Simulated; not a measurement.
# Charge state −3 of N_i (7-fold void) in Be3N2 (P6_3/mmc)

Wanted: the geometry of N_i (7-fold void) at charge −3 in Be3N2 (P6_3/mmc), and the states that it brings. We take a cell of 120 host atoms with 1 N put in.

Calculated with an electronic-structure code; plane-wave PAW DFT, PBEsol; relaxation and single points of a defect supercell at fixed charge in a uniform background.

**1. The starting structure**

The cell holds 121 atoms: 72 Be and 49 N. Its edges and angles: a = 9.829 Å, b = 9.829 Å, c = 9.710 Å, α = 90.0°, β = 90.0°, γ = 120.0°. It derives from Be3N2 (space group P6_3/mmc). Nearest the centre at fractional (0.500, 0.667, 0.090): N121 at 0.00 Å, Be97 at 1.64 Å, Be91 at 1.64 Å, Be92 at 1.64 Å, Be33 at 1.64 Å, N51 at 1.86 Å, N110 at 1.86 Å, N109 at 1.86 Å. The cell carries charge −3.

Known beforehand: the electronic dielectric constant, (4.54, 4.54, 5.47), and the static one, (11.71, 11.71, 32.82), from a response run on this crystal (DFPT, PBEsol) at that run's own cell.

The cell's shortest repeat is 9.7 Å.

**2. Relaxing the atoms, PBEsol**

Each atom starts 0.05 Å or so off its site in a random direction: a symmetric start keeps its symmetry, and would miss off-centre moves and Jahn–Teller distortions. Forces are taken at one point at (¼, ¼, ¼). The cell holds 3 electrons more than the neutral one, with a uniform background that keeps it neutral on the whole.

qm3.relax/input.yaml

```yaml
crystal:
  lattice:
    - [8.51188336, 4.91433815, 0.0]
    - [-8.51188336, 4.91433815, 0.0]
    - [0.0, 0.0, 9.71005664]
  atoms:
    - { symbol: Be, position: [0.0, 0.33333333, 0.07824696] }
    - { symbol: Be, position: [0.16666667, 0.16666667, 0.07824696] }
    - { symbol: Be, position: [0.33333333, 0.0, 0.07824696] }
    - { symbol: Be, position: [0.0, 0.16666667, 0.57824696] }
    - { symbol: Be, position: [0.16666667, 0.0, 0.57824696] }
    - { symbol: Be, position: [0.33333333, 0.33333333, 0.57824696] }
    - { symbol: Be, position: [0.0, 0.16666667, 0.92175304] }
    - { symbol: Be, position: [0.16666667, 0.0, 0.92175304] }
    - { symbol: Be, position: [0.33333333, 0.33333333, 0.92175304] }
    - { symbol: Be, position: [0.0, 0.33333333, 0.42175304] }
    - { symbol: Be, position: [0.16666667, 0.16666667, 0.42175304] }
    - { symbol: Be, position: [0.33333333, 0.0, 0.42175304] }
    - { symbol: Be, position: [0.0, 0.0, 0.25] }
    - { symbol: Be, position: [0.16666667, 0.33333333, 0.25] }
    - { symbol: Be, position: [0.33333333, 0.16666667, 0.25] }
    - { symbol: Be, position: [0.0, 0.0, 0.75] }
    - { symbol: Be, position: [0.16666667, 0.33333333, 0.75] }
    - { symbol: Be, position: [0.33333333, 0.16666667, 0.75] }
    - { symbol: "N", position: [0.0, 0.0, 0.0] }
    - { symbol: "N", position: [0.16666667, 0.33333333, 0.0] }
    - { symbol: "N", position: [0.33333333, 0.16666667, 0.0] }
    - { symbol: "N", position: [0.0, 0.0, 0.5] }
    - { symbol: "N", position: [0.16666667, 0.33333333, 0.5] }
    - { symbol: "N", position: [0.33333333, 0.16666667, 0.5] }
    - { symbol: "N", position: [0.0, 0.33333333, 0.25] }
    - { symbol: "N", position: [0.16666667, 0.16666667, 0.25] }
    - { symbol: "N", position: [0.33333333, 0.0, 0.25] }
    - { symbol: "N", position: [0.0, 0.16666667, 0.75] }
    - { symbol: "N", position: [0.16666667, 0.0, 0.75] }
    - { symbol: "N", position: [0.33333333, 0.33333333, 0.75] }
    - { symbol: Be, position: [0.0, 0.83333333, 0.07824696] }
    - { symbol: Be, position: [0.16666667, 0.66666667, 0.07824696] }
    - { symbol: Be, position: [0.33333333, 0.5, 0.07824696] }
    - { symbol: Be, position: [0.0, 0.66666667, 0.57824696] }
    - { symbol: Be, position: [0.16666667, 0.5, 0.57824696] }
    - { symbol: Be, position: [0.33333333, 0.83333333, 0.57824696] }
    - { symbol: Be, position: [0.0, 0.66666667, 0.92175304] }
    - { symbol: Be, position: [0.16666667, 0.5, 0.92175304] }
    - { symbol: Be, position: [0.33333333, 0.83333333, 0.92175304] }
    - { symbol: Be, position: [0.0, 0.83333333, 0.42175304] }
    - { symbol: Be, position: [0.16666667, 0.66666667, 0.42175304] }
    - { symbol: Be, position: [0.33333333, 0.5, 0.42175304] }
    - { symbol: Be, position: [0.0, 0.5, 0.25] }
    - { symbol: Be, position: [0.16666667, 0.83333333, 0.25] }
    - { symbol: Be, position: [0.33333333, 0.66666667, 0.25] }
    - { symbol: Be, position: [0.0, 0.5, 0.75] }
    - { symbol: Be, position: [0.16666667, 0.83333333, 0.75] }
    - { symbol: Be, position: [0.33333333, 0.66666667, 0.75] }
    - { symbol: "N", position: [0.0, 0.5, 0.0] }
    - { symbol: "N", position: [0.16666667, 0.83333333, 0.0] }
    - { symbol: "N", position: [0.33333333, 0.66666667, 0.0] }
    - { symbol: "N", position: [0.0, 0.5, 0.5] }
    - { symbol: "N", position: [0.16666667, 0.83333333, 0.5] }
    - { symbol: "N", position: [0.33333333, 0.66666667, 0.5] }
    - { symbol: "N", position: [0.0, 0.83333333, 0.25] }
    - { symbol: "N", position: [0.16666667, 0.66666667, 0.25] }
    - { symbol: "N", position: [0.33333333, 0.5, 0.25] }
    - { symbol: "N", position: [0.0, 0.66666667, 0.75] }
    - { symbol: "N", position: [0.16666667, 0.5, 0.75] }
    - { symbol: "N", position: [0.33333333, 0.83333333, 0.75] }
    - { symbol: Be, position: [0.5, 0.33333333, 0.07824696] }
    - { symbol: Be, position: [0.66666667, 0.16666667, 0.07824696] }
    - { symbol: Be, position: [0.83333333, 0.0, 0.07824696] }
    - { symbol: Be, position: [0.5, 0.16666667, 0.57824696] }
    - { symbol: Be, position: [0.66666667, 0.0, 0.57824696] }
    - { symbol: Be, position: [0.83333333, 0.33333333, 0.57824696] }
    - { symbol: Be, position: [0.5, 0.16666667, 0.92175304] }
    - { symbol: Be, position: [0.66666667, 0.0, 0.92175304] }
    - { symbol: Be, position: [0.83333333, 0.33333333, 0.92175304] }
    - { symbol: Be, position: [0.5, 0.33333333, 0.42175304] }
    - { symbol: Be, position: [0.66666667, 0.16666667, 0.42175304] }
    - { symbol: Be, position: [0.83333333, 0.0, 0.42175304] }
    - { symbol: Be, position: [0.5, 0.0, 0.25] }
    - { symbol: Be, position: [0.66666667, 0.33333333, 0.25] }
    - { symbol: Be, position: [0.83333333, 0.16666667, 0.25] }
    - { symbol: Be, position: [0.5, 0.0, 0.75] }
    - { symbol: Be, position: [0.66666667, 0.33333333, 0.75] }
    - { symbol: Be, position: [0.83333333, 0.16666667, 0.75] }
    - { symbol: "N", position: [0.5, 0.0, 0.0] }
    - { symbol: "N", position: [0.66666667, 0.33333333, 0.0] }
    - { symbol: "N", position: [0.83333333, 0.16666667, 0.0] }
    - { symbol: "N", position: [0.5, 0.0, 0.5] }
    - { symbol: "N", position: [0.66666667, 0.33333333, 0.5] }
    - { symbol: "N", position: [0.83333333, 0.16666667, 0.5] }
    - { symbol: "N", position: [0.5, 0.33333333, 0.25] }
    - { symbol: "N", position: [0.66666667, 0.16666667, 0.25] }
    - { symbol: "N", position: [0.83333333, 0.0, 0.25] }
    - { symbol: "N", position: [0.5, 0.16666667, 0.75] }
    - { symbol: "N", position: [0.66666667, 0.0, 0.75] }
    - { symbol: "N", position: [0.83333333, 0.33333333, 0.75] }
    - { symbol: Be, position: [0.5, 0.83333333, 0.07824696] }
    - { symbol: Be, position: [0.66666667, 0.66666667, 0.07824696] }
    - { symbol: Be, position: [0.83333333, 0.5, 0.07824696] }
    - { symbol: Be, position: [0.5, 0.66666667, 0.57824696] }
    - { symbol: Be, position: [0.66666667, 0.5, 0.57824696] }
    - { symbol: Be, position: [0.83333333, 0.83333333, 0.57824696] }
    - { symbol: Be, position: [0.5, 0.66666667, 0.92175304] }
    - { symbol: Be, position: [0.66666667, 0.5, 0.92175304] }
    - { symbol: Be, position: [0.83333333, 0.83333333, 0.92175304] }
    - { symbol: Be, position: [0.5, 0.83333333, 0.42175304] }
    - { symbol: Be, position: [0.66666667, 0.66666667, 0.42175304] }
    - { symbol: Be, position: [0.83333333, 0.5, 0.42175304] }
    - { symbol: Be, position: [0.5, 0.5, 0.25] }
    - { symbol: Be, position: [0.66666667, 0.83333333, 0.25] }
    - { symbol: Be, position: [0.83333333, 0.66666667, 0.25] }
    - { symbol: Be, position: [0.5, 0.5, 0.75] }
    - { symbol: Be, position: [0.66666667, 0.83333333, 0.75] }
    - { symbol: Be, position: [0.83333333, 0.66666667, 0.75] }
    - { symbol: "N", position: [0.5, 0.5, 0.0] }
    - { symbol: "N", position: [0.66666667, 0.83333333, 0.0] }
    - { symbol: "N", position: [0.83333333, 0.66666667, 0.0] }
    - { symbol: "N", position: [0.5, 0.5, 0.5] }
    - { symbol: "N", position: [0.66666667, 0.83333333, 0.5] }
    - { symbol: "N", position: [0.83333333, 0.66666667, 0.5] }
    - { symbol: "N", position: [0.5, 0.83333333, 0.25] }
    - { symbol: "N", position: [0.66666667, 0.66666667, 0.25] }
    - { symbol: "N", position: [0.83333333, 0.5, 0.25] }
    - { symbol: "N", position: [0.5, 0.66666667, 0.75] }
    - { symbol: "N", position: [0.66666667, 0.5, 0.75] }
    - { symbol: "N", position: [0.83333333, 0.83333333, 0.75] }
    - { symbol: "N", position: [0.5, 0.666667, 0.09025] }
  host:
    repeats: [2, 2, 1]
    atoms:
      - { symbol: Be, position: [0.0, 0.66666667, 0.07824696] }
      - { symbol: Be, position: [0.33333333, 0.33333333, 0.07824696] }
      # ... 28 more atoms of the perfect host
total_charge: -3
basis:
  ecutwfc: 420
  xc_grid: 2
hamiltonian:
  xc: pbesol
kpoints:
  mp_grid: { grid: [1, 1, 1], shift: [0.25, 0.25, 0.25] }
scf:
  occupations: { method: fixed }
  max_iter: 60
output:
  forces: true
  charged_corrections:
    epsilon: [4.54, 4.54, 5.47]
    static_epsilon: [11.71, 11.71, 32.82]
    defect_position: [0.5, 0.666667, 0.09025]
relax:
  f_tol: 0.02
  max_steps: 80
  random_displacement: { amplitude: 0.05, seed: 103 }
checkpoint:
  write: "../qm3.relax.run"
  compress: false
  write_wavefunctions: true
  write_every: 100000
```

On the command line:

```
$ dft run input.yaml --threads 4 --pin off --max-ram 7536MiB --backend cpu --events-out ev --progress --plain --runs-dir out
```

Numbers of over 12 decimals in the logs are rounded to 6 here.

The program printed:

```text
[... repeated set-up lines and file paths are left out, and long positions are rounded to six places ...]
Engine: dft, aarch64-unknown-linux-gnu
Pseudopotentials: kind: paw
Pseudopotential: Be, paw, valence charge 2, recommended cutoff 420 eV (normal), Be.paw
Pseudopotential: N, paw, valence charge 5, recommended cutoff 420 eV (normal), N.paw
Functional definition: PBEsol
  exchange = pbesol_x
  correlation = pbesol_c
Crystal: 121 atoms, lattice volume = 812.349 Å³
Basis set: ecut = 420 eV, 15933 PW (Γ), exchange–correlation on 144×144×144 points (8 copies of the dense FFT grid, shifted against one another)
Bands: 317, of which v1, the nominal top of the filled ones, is band 196 counted from 1 (195 counted from 0)
Symmetry: 1 space group operations
k-points: 1
Non-local potential: Be, projectors of the file, l = 0: 2, l = 1: 2, l = 2: 1
Non-local potential: N, projectors of the file, l = 0: 2, l = 1: 2, l = 2: 1
PAW form: soft (Blöchl's): semilocal exchange-correlation on the pseudo side does not see the compensation charge
PAW frozen core: Be, regenerated for the run's functional, and the local potential with it (the file was generated under x = pbe(κ = 0.804, μ = 0.219515), c = pbe(β = 0.066725))
PAW frozen core: N, regenerated for the run's functional, and the local potential with it (the file was generated under x = pbe(κ = 0.804, μ = 0.219515), c = pbe(β = 0.066725))
PAW one-centre angular grid: Be, 110 points (default); XC on 64 Gauss nodes
PAW one-centre angular grid: N, 110 points (default); XC on 64 Gauss nodes
Initial density: superposition of atomic densities (neutral atoms scaled as one to the charged cell's electrons: chi_scale 0, normalization atom), corrected by the library's trained network
Initial wavefunctions: pseudopotential atomic-orbital guess
Functional: x = pbesol(κ = 0.804, μ = 0.123457), c = pbesol(β = 0.046)
SCF iter   1: F=—  HF=-25141.217972 eV  |F-HF|=—  |Δ(HF+E_count)|=         —  Δρ=3.35e-2  dr2=1.98e1  ethr=1.77e-3  ⟨swp⟩=6.0  Hψ=1316  notcnv=0  defer=119
preconditioner: auto → Resta (q_TF=auto, 2.416 Å⁻¹)  ε∞=3.8  [insulator: Δε(μ)=1.898 eV  Ē_g=15.400 eV  n_scr=198 (ndim 8)  ℏωp=25.8 eV  f_vac=0.000  ε∞_Penn≈3.8]
SCF iter   2: F=—  HF=-25139.224965 eV  |F-HF|=—  |Δ(HF+E_count)|=    1.99e0  Δρ=4.46e-2  dr2=4.03e1  ethr=1.77e-3  ⟨swp⟩=4.0  Hψ=532  notcnv=0  defer=119
SCF iter   3: F=—  HF=-25137.908332 eV  |F-HF|=—  |Δ(HF+E_count)|=    1.32e0  Δρ=1.14e-2  dr2=3.40e0  ethr=1.77e-3  ⟨swp⟩=2.0  Hψ=530  notcnv=0  defer=114
SCF iter   4: F=—  HF=-25137.486278 eV  |F-HF|=—  |Δ(HF+E_count)|=   4.22e-1  Δρ=5.52e-3  dr2=5.36e-1  ethr=8.68e-4  ⟨swp⟩=2.0  Hψ=328  notcnv=0  defer=116
SCF iter   5: F=—  HF=-25137.373479 eV  |F-HF|=—  |Δ(HF+E_count)|=   1.13e-1  Δρ=1.73e-3  dr2=4.26e-2  ethr=1.37e-4  ⟨swp⟩=3.0  Hψ=404  notcnv=0  defer=119
SCF iter   6: F=—  HF=-25137.369296 eV  |F-HF|=—  |Δ(HF+E_count)|=   4.18e-3  Δρ=1.06e-3  dr2=2.37e-2  ethr=1.09e-5  ⟨swp⟩=2.0  Hψ=475  notcnv=0  defer=119
SCF iter   7: F=—  HF=-25137.367277 eV  |F-HF|=—  |Δ(HF+E_count)|=   2.02e-3  Δρ=4.72e-4  dr2=4.43e-3  ethr=6.06e-6  ⟨swp⟩=2.0  Hψ=208  notcnv=0  defer=119
SCF iter   8: F=—  HF=-25137.367038 eV  |F-HF|=—  |Δ(HF+E_count)|=   2.39e-4  Δρ=1.89e-4  dr2=8.08e-4  ethr=1.13e-6  ⟨swp⟩=2.0  Hψ=209  notcnv=0  defer=119
SCF iter   9: F=—  HF=-25137.366964 eV  |F-HF|=—  |Δ(HF+E_count)|=   7.38e-5  Δρ=4.19e-5  dr2=2.87e-5  ethr=2.06e-7  ⟨swp⟩=2.0  Hψ=353  notcnv=0  defer=119
SCF iter  10: F=-25137.366960 eV  HF=-25137.366960 eV  |F-HF|=3.15e-7  |Δ(HF+E_count)|=   3.44e-6  Δρ=7.89e-6  dr2=5.52e-7  ethr=2.55e-9  ⟨swp⟩=5.0  Hψ=719  notcnv=0
SCF 1 converged in 10 iterations: F = -25137.366960 eV  dr2 = 5.52e-7
  greatest PAW one-centre occupation: 0.853 electrons in one spin orbital (limit 2), on the N atom at site 120 (counted from 0), in its partial waves of l = 0
relax step   1: F+E_penalty+E_count = -25137.36696012 eV  Δ(F+E_penalty+E_count) = +0.000e0 eV  max|allowed force component| = 7.186e0 eV/Å  Δτ_max = 0.0000 Å  (10 SCF iters, dr2 threshold 1.00e-5 eV, accepted)
[... the SCF cycles and remarks between the steps are left out from here to the last step ...]
relax step   2: F+E_penalty+E_count = -25143.21288828 eV  Δ(F+E_penalty+E_count) = -5.846e0 eV  max|allowed force component| = 5.493e0 eV/Å  Δτ_max = 0.1500 Å  (7 SCF iters, dr2 threshold 1.00e-4 eV, accepted)
relax step   3: F+E_penalty+E_count = -25146.99479327 eV  Δ(F+E_penalty+E_count) = -3.782e0 eV  max|allowed force component| = 3.005e0 eV/Å  Δτ_max = 0.2000 Å  (6 SCF iters, dr2 threshold 1.00e-4 eV, accepted)
relax step   4: F+E_penalty+E_count = -25148.58138011 eV  Δ(F+E_penalty+E_count) = -1.587e0 eV  max|allowed force component| = 8.209e-1 eV/Å  Δτ_max = 0.2000 Å  (6 SCF iters, dr2 threshold 1.00e-4 eV, accepted)
relax step   5: F+E_penalty+E_count = -25149.17081372 eV  Δ(F+E_penalty+E_count) = -5.894e-1 eV  max|allowed force component| = 5.570e-1 eV/Å  Δτ_max = 0.2000 Å  (6 SCF iters, dr2 threshold 5.03e-5 eV, accepted)
relax step   6: F+E_penalty+E_count = -25149.53681703 eV  Δ(F+E_penalty+E_count) = -3.660e-1 eV  max|allowed force component| = 3.648e-1 eV/Å  Δτ_max = 0.2000 Å  (6 SCF iters, dr2 threshold 2.31e-5 eV, accepted)
relax step   7: F+E_penalty+E_count = -25149.83811061 eV  Δ(F+E_penalty+E_count) = -3.013e-1 eV  max|allowed force component| = 3.755e-1 eV/Å  Δτ_max = 0.2000 Å  (5 SCF iters, dr2 threshold 5.71e-5 eV, accepted)
relax step   8: F+E_penalty+E_count = -25150.00036481 eV  Δ(F+E_penalty+E_count) = -1.623e-1 eV  max|allowed force component| = 2.506e-1 eV/Å  Δτ_max = 0.2000 Å  (5 SCF iters, dr2 threshold 6.05e-5 eV, accepted)
relax step   9: F+E_penalty+E_count = -25150.04797636 eV  Δ(F+E_penalty+E_count) = -4.761e-2 eV  max|allowed force component| = 2.821e-2 eV/Å  Δτ_max = 0.1041 Å  (5 SCF iters, dr2 threshold 2.80e-5 eV, accepted)
relax step  10: F+E_penalty+E_count = -25150.04797861 eV  Δ(F+E_penalty+E_count) = -2.253e-6 eV  max|allowed force component| = 2.819e-2 eV/Å  Δτ_max = 0.0000 Å  (4 SCF iters, accepted)
SCF iter   1: F=—  HF=-25150.050471 eV  |F-HF|=—  |Δ(HF+E_count)|=         —  Δρ=6.85e-4  dr2=4.36e-3  ethr=1.60e-5  ⟨swp⟩=5.0  Hψ=666  notcnv=0  defer=119
SCF iter   2: F=—  HF=-25150.049423 eV  |F-HF|=—  |Δ(HF+E_count)|=   1.05e-3  Δρ=3.64e-4  dr2=1.19e-3  ethr=1.11e-6  ⟨swp⟩=1.0  Hψ=325  notcnv=0  defer=119
SCF iter   3: F=—  HF=-25150.049057 eV  |F-HF|=—  |Δ(HF+E_count)|=   3.66e-4  Δρ=1.03e-4  dr2=8.52e-5  ethr=3.04e-7  ⟨swp⟩=2.0  Hψ=377  notcnv=0  defer=115
SCF iter   4: F=—  HF=-25150.049366 eV  |F-HF|=—  |Δ(HF+E_count)|=   3.09e-4  Δρ=2.02e-5  dr2=2.71e-6  ethr=2.17e-8  ⟨swp⟩=2.0  Hψ=394  notcnv=0  defer=114
SCF iter   5: F=—  HF=-25150.049366 eV  |F-HF|=—  |Δ(HF+E_count)|=   5.06e-7  Δρ=5.62e-6  dr2=1.91e-7  ethr=6.92e-10  ⟨swp⟩=2.0  Hψ=370  notcnv=0  defer=114
SCF iter   6: F=-25150.049366 eV  HF=-25150.049366 eV  |F-HF|=8.85e-9  |Δ(HF+E_count)|=   3.09e-8  Δρ=1.96e-6  dr2=1.99e-8  ethr=2.55e-11  ⟨swp⟩=4.0  Hψ=726  notcnv=0
SCF 11 converged in 6 iterations: F = -25150.049366 eV  dr2 = 1.99e-8
relax step  11: F+E_penalty+E_count = -25150.04936562 eV  Δ(F+E_penalty+E_count) = -1.387e-3 eV  max|allowed force component| = 6.635e-3 eV/Å  Δτ_max = 0.0218 Å  (6 SCF iters, accepted)
NSCF: frozen V_eff on 1 k-points
the band table was solved once a step of the walk had ended and its energy, with any forces and stress, was formed, with the checks that follow a solve (1628 applications of the Hamiltonian). They found nothing against the state; [...]
SCF converged after 6 iterations
Free energy (F): -25150.049366 eV
Harris-Foulkes:  -25150.049366 eV  (|F-HF|=8.85e-9)
Internal energy: -25150.049366 eV  (E = F + TS)
E sigma→0 (E₀):  -25150.049366 eV
Fermi energy:    9.395092 eV
--- Per-component energies (eV) ---
  E_band       = 735.397803
  E_kinetic    = 8202.278515
  E_local      = -10009.455356  (includes V_loc(G=0)·N_el)
  E_nonlocal   = 2583.584334
  E_hartree    = 3197.586124
  E_xc         = -4438.707610
  E_vxc        = -5365.972235  (∫ρ·V_xc dr)
  E_paw        = -10151.879073  (= ΣΔE_a)
  E_vpaw       = -1070.214965  (= ΣTr[D̂ρ^β])
  E_aug_tail   = 0.004755  (compensation charges beyond the density's cutoff)
  E_ewald      = -14535.524154
  E_core_change = 2.063098  (= ΣΔE_core)
  E_smearing   = -0.000000  (= −TS)
  E_closure    = -0.000000  (closes the sum)
  E_deformation_potential = -56.463568  (in the stress; not in F)
  Σ components = -25150.049366   (vs F -25150.049366, Δ=0.00e0)
--- Forces (eV/Å), atoms counted from 1 ---
  atom   1  Be     0.00000604     0.00061073     0.00116866
  atom   2  Be     0.00092130    -0.00132988    -0.00181274
  [... 30 atoms left out ...]
  atom  33  Be     0.00038296    -0.00095953     0.00141510
  [... 11 atoms left out ...]
  atom  45  Be    -0.00016853     0.00113476    -0.00080481
  [... 5 atoms left out ...]
  atom  51  N     -0.00245657    -0.00160974     0.00127327
  [... 39 atoms left out ...]
  atom  91  Be     0.00045662    -0.00315849    -0.00135524
  atom  92  Be     0.00232931     0.00175803     0.00230921
  [... 4 atoms left out ...]
  atom  97  Be    -0.00078810    -0.00104060    -0.00663451
  [... 11 atoms left out ...]
  atom 109  N     -0.00387533     0.00064790     0.00053836
  atom 110  N     -0.00178876     0.00176959    -0.00078794
  [... 4 atoms left out ...]
  atom 115  N      0.00037630    -0.00001598     0.00211407
  [... 5 atoms left out ...]
  atom 121  N     -0.00000782     0.00151393     0.00008411
  max |Σ_I F_I| component: 3.00e-5 eV/Å
--- Charged-cell corrections in eV (Makov–Payne, q = -3.000 e, ε = [11.710, 11.710, 32.820]) ---
  F (periodic)     = -25150.049366  (uncorrected; the corrections below are reported, never added to it)
  E_corr1          = +1.118591  (monopole, q²α_M/2ε̄L, of the cell on which ε is isotropic)
  F Makov-Payne    = -25148.930775  (F + E_corr1; no measured alignment; for a localised charge, not one spread in a band: unchecked)
  no potential alignment in this run, which stands beside a crystal: run the host's input off dft write-host-input, and read the two finished runs by dft place-levels (neither reads a slab, a wire or a sheet, whose cell leaves a vacuum)
--- Band table (eV) ---
  k-point 0: bands = ["-8.2525", "-8.0283", "-7.9284", "-7.8444", [... 309 left out ...] "19.6728", "19.7006", "19.7842", "19.7905"]
--- Relaxed structure (11 steps of the walk, 11 accepted, 0 SCFs on fresh bases) ---
  F+E_penalty+E_count = -25150.04936562 eV   max|allowed force component| = 6.635e-3 eV/Å
  atoms:
    - { symbol: Be, position: [-0.004792, 0.331846, 0.075125] }
    - { symbol: Be, position: [0.165057, 0.161736, 0.075095] }
    [... 30 atoms left out ...]
    - { symbol: Be, position: [0.397423, 0.564137, 0.079781] }
    [... 11 atoms left out ...]
    - { symbol: Be, position: [0.325789, 0.662594, 0.269685] }
    [... 5 atoms left out ...]
    - { symbol: N, position: [0.305111, 0.663206, -0.008639] }
    [... 39 atoms left out ...]
    - { symbol: Be, position: [0.468280, 0.817516, 0.091972] }
    - { symbol: Be, position: [0.650534, 0.634748, 0.091911] }
    [... 4 atoms left out ...]
    - { symbol: Be, position: [0.570467, 0.737215, 0.919462] }
    [... 11 atoms left out ...]
    - { symbol: N, position: [0.496628, 0.471761, -0.008607] }
    - { symbol: N, position: [0.732365, 0.898906, -0.072636] }
    [... 4 atoms left out ...]
    - { symbol: N, position: [0.485139, 0.832972, 0.265077] }
    [... 5 atoms left out ...]
    - { symbol: N, position: [0.561586, 0.728285, 0.078953] }
```

Elapsed: 2.1 min, on 4 threads of Arm Neoverse V2, shared host; peak memory 1.7 GiB.

[end of part 1 of 2]

[Logs are printed without paths, hosts, clocks, repeated set-up lines and the standing remarks that a program may print on its own settings, such as how far it seeks lower states.]

[Hosts, paths, dates, database ids (printed as entryN), source tags and the programs' standing remarks are cut or masked in the printed files.]

[A defect's name tells the site on which it was built; relaxed atoms can leave that site.]

[For some hosts the program warned that the k-mesh of the response run may be too coarse for force constants and the static dielectric constant; such warnings are not shown here.]
